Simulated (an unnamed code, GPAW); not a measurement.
## Accuracy in the optics of PtSe2 (model structure)

Settings are changed, step by step, from a base run on PtSe2 (model structure). The structure is a model built here, which may or may not match a known phase. The cell is first relaxed with the unnamed code.

Method: DFT, PBE, plane-wave PAW (GPAW data sets), scalar-relativistic, RPA, optical limit, in GPAW 26.7.0.

Report form: the programs' logs are mostly left out.

## (1) Starting point

The cell holds 3 atoms: 1 Pt and 2 Se. Its edges and angles: a = 3.695 Å, b = 3.695 Å, c = 28.592 Å, α = 90.0°, β = 90.0°, γ = 120.0°. All Te replaced by Se in a single layer of Te2Pt. Vacuum lies along c. The height across the vacuum is the one that the program set for its solve, not the one typed.

## (2) Relaxation

Spectra hang on bond lengths, so the cell is first brought to its minimum.

This step: DFT, PBE, plane-wave PAW, default files, scalar-relativistic, relaxation (unnamed code).

The input, input.yaml:

```yaml
crystal:
  lattice:
    - [3.69465049, 0.0, 0.0]
    - [-1.84732524, 3.19966118, 0.0]
    - [0.0, 0.0, 18.6005]
  atoms:
    - { symbol: Pt, position: [0.33333333, 0.66666667, 0.5] }
    - { symbol: Se, position: [0.0, 0.0, 0.56440672] }
    - { symbol: Se, position: [0.66666667, 0.33333333, 0.43559328] }
  periodic: [true, true, false]
kpoints:
  mp_grid: { grid: [7, 7, 1] }
scf:
  occupations: { method: fermi_dirac, width: 0.05 }
hamiltonian:
  xc: pbe
output:
  forces: true
  stress: true
  write_density: true
  write_potential: true
  elf: true
  volumetric_format: npy
relax:
  f_tol: 0.02
  max_steps: 50
  cell: {}
```

Started as:

```bash
$ dft run input.yaml --threads 1 --pin off --max-ram 4096MiB --backend cpu --events-out ev --progress --plain --runs-dir out
```

It took 35 s on 1 thread of Intel Xeon 6975P-C (Granite Rapids), shared host; peak memory 0.6 GiB.

With the open boundary the program solves in a cell lengthened to 28.6 Å along the normal; volumes below are of that cell.

Relaxation path:

| step | energy less that of the first step (eV) | largest force component (eV/Å) | volume (Å³) |
| --- | --- | --- | --- |
| 1 | 0.0000 | 1.8225 | 338.00 |
| 2 | -0.1990 | 0.7770 | 343.36 |
| 3 | -0.2589 | 0.0974 | 347.66 |
| 4 | -0.2597 | 0.0045 | 347.91 |
| 5* | -0.2601 | 0.0043 | 347.91 |

Relaxation steps marked * repeat the geometry before them on a plane-wave basis chosen anew for their cell, so energy and pressure can jump there.

The run keeps the 12 symmetry operations that it works with, so distortions that break them were not tested.

| cell as run | before | after | change |
| --- | --- | --- | --- |
| a (Å) | 3.695 | 3.748 | +1.5 % |
| b (Å) | 3.695 | 3.748 | +1.5 % |

The atoms that moved most (Å, along periodic axes as changes of fractional coordinates times the final cell, across vacuum about the mean position):

| atom | dx | dy | dz | length |
| --- | --- | --- | --- | --- |
| Se2 | 0.000 | 0.000 | 0.109 | 0.109 |
| Se3 | 0.000 | 0.000 | -0.109 | 0.109 |

The relaxed structure:

```cif
data_structure
_symmetry_space_group_name_H-M 'P 1'
_symmetry_Int_Tables_number 1
_cell_length_a 3.7484
_cell_length_b 3.7484
_cell_length_c 28.5920
_cell_angle_alpha 90.000
_cell_angle_beta 90.000
_cell_angle_gamma 120.000
_cell_volume 347.91
loop_
_atom_site_label
_atom_site_type_symbol
_atom_site_fract_x
_atom_site_fract_y
_atom_site_fract_z
_atom_site_occupancy
Pt1 Pt 0.33333 0.66667 0.32527 1
Se2 Se 0.00000 0.00000 0.37100 1
Se3 Se 0.66667 0.33333 0.27955 1
```

The relaxation ends with a largest force component of 0.0043 eV/Å.

## (3) Ground state

The self-consistent density comes first; it also tells whether there is a gap, which decides the occupations and the need for a Drude term.

This step: DFT, PBE, plane-wave PAW (GPAW data sets), scalar-relativistic, ground state (GPAW 26.7.0).

The cell differs from the one that the last finished run ended in (c 28.592 → 18.601 Å).

The input, gs.py:

```python
from ase import Atoms
from ase.dft.bandgap import bandgap
from gpaw import GPAW, PW, FermiDirac

atoms = Atoms(['Pt', 'Se', 'Se'],
              cell=[[3.74842602, 0.00000000, 0.00000000],
                    [-1.87421301, 3.24623216, 0.00000000],
                    [0.00000000, 0.00000000, 18.60050000]],
              scaled_positions=[[0.33333333, 0.66666667, 0.50000000],
                                [0.00000000, 1.00000000, 0.57028713],
                                [0.66666667, 0.33333333, 0.42971287]],
              pbc=[True, True, False])
atoms.calc = GPAW(mode=PW(500), xc='PBE', kpts={'size': (7, 7, 1), 'gamma': True},
                  occupations=FermiDirac(0.05), maxiter=150, txt='gs.txt')
print('energy (eV)', atoms.get_potential_energy())
print('Fermi level (eV)', atoms.calc.get_fermi_level())
print('valence electrons', atoms.calc.get_number_of_electrons())
print('gap (eV)', bandgap(atoms.calc, output=None)[0])
print('direct gap (eV)', bandgap(atoms.calc, direct=True, output=None)[0])
atoms.calc.write('gs.gpw')
```

Started as:

```bash
$ OMP_NUM_THREADS=1 python gs.py
```

This step gave:

- energy: -14.57 eV
- Fermi energy: -1.491 eV
- gap on the k-mesh: 1.507 eV
- direct gap on the mesh: 1.678 eV
- electrons: 28

There is a gap, 1.51 eV on this mesh (points off the mesh can give less), so no carriers' term is needed.

## (4) Bands for the response

The response needs many more empty bands than the density does.

This step: DFT, PBE, plane-wave PAW (GPAW data sets), scalar-relativistic, bands at fixed density (GPAW 26.7.0).

The input, nscf.py:

```python
from ase.dft.bandgap import bandgap
from gpaw import GPAW, FermiDirac

calc = GPAW('gs.gpw').fixed_density(kpts={'size': (18, 18, 1), 'gamma': True}, nbands=33, convergence={'bands': 27},
                                    occupations=FermiDirac(0.001), txt='nscf.txt')
print('gap (eV)', bandgap(calc, output=None)[0])
print('direct gap (eV)', bandgap(calc, direct=True, output=None)[0])
calc.write('full.gpw', mode='all')
```

Started as:

```bash
$ OMP_NUM_THREADS=1 python nscf.py
```

Read-outs, printed or worked out from the files:

* gap on the k-mesh: 1.360 eV
* direct gap on the mesh: 1.484 eV

## (5) Dielectric function, RPA

Transitions between filled and empty bands, summed over the zone, give the optical response, so mesh, band count and broadening shape it.

The induced potential is part of this response.

This step: DFT, PBE, plane-wave PAW (GPAW data sets), scalar-relativistic, RPA, optical limit (GPAW 26.7.0).

The input, df.py:

```python
from gpaw.response.df import DielectricFunction

df = DielectricFunction('full.gpw', frequencies={'type': 'nonlinear', 'domega0': 0.03, 'omega2': 8},
                        ecut=30,
                        eta=0.15,
                        nbands=27,
                        truncation='2D',
                        txt='df.txt')
for direction in ['x', 'z']:
    df.get_polarizability(xc='RPA', direction=direction, filename=f'df_{direction}.csv')
```

Started as:

```bash
$ OMP_NUM_THREADS=1 python df.py
```

Read-outs, printed or worked out from the files:

| Quantity | Value |
| --- | --- |
| static polarisability along x | 7.154 Å |
| strongest absorbance peak | 2.014 eV |
| peak absorbance | 12.01 % |

Values under the direct gap are tails of Lorentzian lines. The absorbance of the free sheet, E ∥ x by photon energy; read off at these points:

| photon energy (eV) | absorbance of the free sheet, E ∥ x (%) |
| --- | --- |
| 0.00 | 0 |
| 0.20 | 0.0109 |
| 0.40 | 0.0463 |
| 0.60 | 0.118 |
| 0.80 | 0.253 |
| 1.00 | 0.527 |
| 1.20 | 1.19 |
| 1.40 | 3.36 |
| 1.60 | 8.31 |
| 1.80 | 11.9 |
| 2.00 | 12.0 |
| 2.20 | 9.90 |
| 2.40 | 9.31 |
| 2.60 | 10.4 |
| 2.80 | 11.4 |
| 3.00 | 10.1 |
| 3.20 | 9.35 |
| 3.40 | 9.25 |
| 3.55 | 9.90 |
| 3.60 | 9.79 |
| 3.80 | 9.28 |
| 4.00 | 7.60 |
| 4.20 | 6.83 |
| 4.40 | 6.08 |
| 4.60 | 6.36 |
| 4.80 | 6.16 |
| 5.00 | 6.50 |
| 5.20 | 6.29 |
| 5.40 | 5.80 |

## (6) Broadening, 0.5 eV

The broadening is typed; it stands in for lifetimes and for the finite mesh, and it sets peak heights.

The input, df.py:

```python
from gpaw.response.df import DielectricFunction

df = DielectricFunction('full.gpw', frequencies={'type': 'nonlinear', 'domega0': 0.03, 'omega2': 8},
                        ecut=30,
                        eta=0.5,
                        nbands=27,
                        truncation='2D',
                        txt='df.txt')
for direction in ['x']:
    df.get_polarizability(xc='RPA', direction=direction, filename=f'df_{direction}.csv')
```

Started as:

```bash
$ OMP_NUM_THREADS=1 python df.py
```

Read-outs, printed or worked out from the files:

```
static polarisability along x : 6.858 Å
strongest absorbance peak     : 2.866 eV
peak absorbance               : 9.171 %
```

The runs together. Absorbance of the free sheet against photon energy; read off at these points:

| photon energy (eV) | base run (%) | broadening, 0.5 eV (%) |
| --- | --- | --- |
| 0.000 | 0 | 0 |
| 0.250 | 0.0171 | 0.0502 |
| 0.500 | 0.0764 | 0.218 |
| 0.750 | 0.210 | 0.565 |
| 1.000 | 0.527 | 1.24 |
| 1.250 | 1.50 | 2.50 |
| 1.500 | 5.71 | 4.55 |
| 1.750 | 11.4 | 6.76 |
| 2.000 | 12.0 | 8.10 |
| 2.250 | 9.37 | 8.56 |
| 2.500 | 9.94 | 8.84 |
| 2.750 | 11.2 | 9.13 |
| 2.819 | 11.4 | 9.16 |
| 2.859 | 11.2 | 9.17 |
| 3.000 | 10.1 | 9.12 |
| 3.250 | 9.02 | 8.93 |
| 3.500 | 9.82 | 8.76 |
| 3.552 | 9.90 | 8.71 |
| 3.750 | 9.37 | 8.45 |
| 4.000 | 7.60 | 7.92 |
| 4.250 | 6.58 | 7.39 |
| 4.500 | 6.22 | 7.08 |
| 4.750 | 6.18 | 6.99 |
| 5.000 | 6.50 | 7.07 |
| 5.250 | 6.12 | 7.31 |
| 5.500 | 6.23 | 7.96 |

The static polarisability goes from 7.15 to 6.86 Å and the strongest peak, at 2.01 eV before, now lies at 2.87 eV (another peak of like height takes the lead).

## (7) Local-field cutoff, 15 eV

The size of the dielectric matrix is changed.

The input, df.py:

```python
from gpaw.response.df import DielectricFunction

df = DielectricFunction('full.gpw', frequencies={'type': 'nonlinear', 'domega0': 0.03, 'omega2': 8},
                        ecut=15,
                        eta=0.15,
                        nbands=27,
                        truncation='2D',
                        txt='df.txt')
for direction in ['z']:
    df.get_polarizability(xc='RPA', direction=direction, filename=f'df_{direction}.csv')
```

Started as:

```bash
$ OMP_NUM_THREADS=1 python df.py
```

The local-field cutoff is low, so local fields may not be converged.

The runs together. Table of Im polarisability per area by photon energy; read off at these points:

| photon energy (eV) | base run (Å) | local-field cutoff, 15 eV (Å) |
| --- | --- | --- |
| 0.000 | 0 | 0 |
| 0.250 | 4.4e-4 | 4.5e-4 |
| 0.500 | 9.3e-4 | 9.5e-4 |
| 0.750 | 0.00153 | 0.00155 |
| 1.000 | 0.00236 | 0.00240 |
| 1.250 | 0.00381 | 0.00387 |
| 1.500 | 0.00740 | 0.00751 |
| 1.750 | 0.0181 | 0.0185 |
| 2.000 | 0.0343 | 0.0352 |
| 2.250 | 0.0426 | 0.0434 |
| 2.500 | 0.0556 | 0.0563 |
| 2.547 | 0.0560 | 0.0566 |
| 2.750 | 0.0466 | 0.0469 |
| 3.000 | 0.0370 | 0.0375 |
| 3.250 | 0.0352 | 0.0378 |
| 3.500 | 0.0480 | 0.0523 |
| 3.750 | 0.0624 | 0.0652 |
| 4.000 | 0.0574 | 0.0598 |
| 4.250 | 0.0513 | 0.0509 |
| 4.500 | 0.0293 | 0.0284 |
| 4.750 | 0.0205 | 0.0203 |
| 5.000 | 0.0314 | 0.0314 |
| 5.250 | 0.0648 | 0.0647 |
| 5.500 | 0.0931 | 0.0911 |

## (8) Another setting tried

In this try the input is made faulty on purpose, to show what that does.

The input, df.py:

```python
from gpaw.response.df import DielectricFunction

df = DielectricFunction('full.gpw', frequencies={'type': 'nonlinear', 'domega0': 0.03, 'omega2': 8},
                        ecut=30,
                        eta=0.005,
                        nbands=27,
                        truncation='2D',
                        txt='df.txt')
for direction in ['x']:
    df.get_polarizability(xc='RPA', direction=direction, filename=f'df_{direction}.csv')
```

Started as:

```bash
$ OMP_NUM_THREADS=1 python df.py
```

The run finished. A setting was moved off its sound value on purpose, so it serves as a test and not as the result.

The fault put into the input: a broadening far under the mesh's level spacing.

The cure is to go back to the base run's input.

The static polarisability goes from 7.15 to 7.19 Å. The lines are 0.005 eV wide here and 0.15 eV there, which moves peaks by itself.

The absorbance of the free sheet has structure finer than the step of the table below, so its rows give means over 0.25 eV, whole bins alone (the curve runs from 0 to 5.51 eV). Peaks (eV: height): sound run 2.022: 12.0, 2.819: 11.4; this run 1.591: 18.1, 1.768: 23.5, 2.022: 23.1, 2.095: 20.2, 2.508: 16.4, 2.819: 18.3, 3.594: 16.7.

The runs together. Absorbance of the free sheet against photon energy; means over each step:

| photon energy (eV) | sound run (%) | this run (%) |
| --- | --- | --- |
| 0.25 | 0.0189 | 6.4e-4 |
| 0.50 | 0.0794 | 0.00269 |
| 0.75 | 0.217 | 0.00745 |
| 1.00 | 0.551 | 0.0194 |
| 1.25 | 1.63 | 0.0701 |
| 1.50 | 5.77 | 6.38 |
| 1.75 | 11.0 | 14.1 |
| 2.00 | 11.8 | 14.3 |
| 2.25 | 9.66 | 7.19 |
| 2.50 | 9.88 | 9.82 |
| 2.75 | 11.0 | 13.0 |
| 3.00 | 10.2 | 9.66 |
| 3.25 | 9.17 | 7.64 |
| 3.50 | 9.66 | 11.7 |
| 3.75 | 9.30 | 9.74 |
| 4.00 | 7.73 | 6.51 |
| 4.25 | 6.59 | 5.68 |
| 4.50 | 6.22 | 5.58 |
| 4.75 | 6.25 | 5.67 |
| 5.00 | 6.47 | 6.63 |
| 5.25 | 6.13 | 5.34 |

## (9) Scissors of 1 eV

A scissors shift moves all empty bands up rigidly, as a cheap stand-in for the quasiparticle correction.

df.py, as its differences from that of step 8:

```diff
@@ -4,5 +4,6 @@
                         ecut=30,
-                        eta=0.005,
+                        eta=0.15,
                         nbands=27,
                         truncation='2D',
+                        eshift=1,
                         txt='df.txt')
```

Started as:

```bash
$ OMP_NUM_THREADS=1 python df.py
```

Numbers from this step:

```
static polarisability along x : 5.219 Å
strongest absorbance peak     : 2.815 eV
peak absorbance               : 17.37 %
```

The runs together. Absorbance of the free sheet against photon energy; read off at these points:

| photon energy (eV) | base run (%) | scissors of 1 eV (%) |
| --- | --- | --- |
| 0.00 | 0 | 0 |
| 0.20 | 0.0109 | 0.00324 |
| 0.40 | 0.0463 | 0.0132 |
| 0.60 | 0.118 | 0.0311 |
| 0.80 | 0.253 | 0.0590 |
| 1.00 | 0.527 | 0.101 |
| 1.20 | 1.19 | 0.162 |
| 1.40 | 3.36 | 0.255 |
| 1.60 | 8.31 | 0.403 |
| 1.80 | 11.9 | 0.653 |
| 2.00 | 12.0 | 1.13 |
| 2.20 | 9.90 | 2.24 |
| 2.40 | 9.31 | 5.69 |
| 2.60 | 10.4 | 12.8 |
| 2.80 | 11.4 | 17.3 |
| 3.00 | 10.1 | 17.0 |
| 3.20 | 9.35 | 13.9 |
| 3.40 | 9.25 | 12.8 |
| 3.55 | 9.90 | 13.8 |
| 3.60 | 9.79 | 13.9 |
| 3.80 | 9.28 | 15.0 |
| 4.00 | 7.60 | 13.2 |
| 4.20 | 6.83 | 12.1 |
| 4.40 | 6.08 | 11.8 |
| 4.60 | 6.36 | 12.3 |
| 4.80 | 6.16 | 11.6 |
| 5.00 | 6.50 | 9.47 |
| 5.20 | 6.29 | 8.43 |
| 5.40 | 5.80 | 7.47 |

The static polarisability goes from 7.15 to 5.22 Å and the strongest peak goes from 2.01 to 2.82 eV.

## (10) Result

Missteps, static runs and runs along another axis are left out of this table.

The runs compared:

| no. | run | static polarisability along x (Å) | strongest absorbance peak (eV) |
| --- | --- | --- | --- |
| 1 | dielectric function, RPA | 7.154 | 2.014 |
| 2 | broadening, 0.5 eV | 6.858 | 2.866 |
| 3 | scissors of 1 eV | 5.219 | 2.815 |

## (11) Summary of results

| Quantity | Value |
| --- | --- |
| static polarisability along x | 7.15 Å |
| strongest absorbance peak | 2.01 eV |
| peak absorbance | 12.0 % |

The static polarisability, missteps apart, moves most in “scissors of 1 eV” (-27 %) and “broadening, 0.5 eV” (-4 %). In the base run the highest peak of the absorbance is 12.0 % of normally incident light, at 2.01 eV (E ∥ x, up to 6 eV). Across the runs of step 10 the static polarisability along x runs from 5.22 Å (scissors of 1 eV) to 7.15 Å (dielectric function, RPA). Excitons and phonon-assisted transitions are missing; PBE gaps are as a rule too small, which pulls the onset down and the polarisability up. Spin-orbit coupling is left out although heavy atoms are present. The sum runs over mesh points, so small or evenly spaced maxima can still be ripples of the mesh. The curves end at 6 eV, about where the summed bands run out. GPAW gives the polarisability directly, with the Coulomb interaction cut off across the sheet. In this version of GPAW the matrix elements of the optical limit are incomplete, which can lower ε − 1 by up to a tenth where first-row anions or d states rule, and shift it by more in d metals.

[Machine, clock and banner lines and Python warnings are left out of the logs.]

[Logs are printed without paths, hosts, clocks, repeated set-up lines and the standing remarks that a program may print on its own settings, such as how far it seeks lower states.]

[Hosts, paths, dates, database ids (printed as entryN), source tags and the programs' standing remarks are cut or masked in the printed files.]
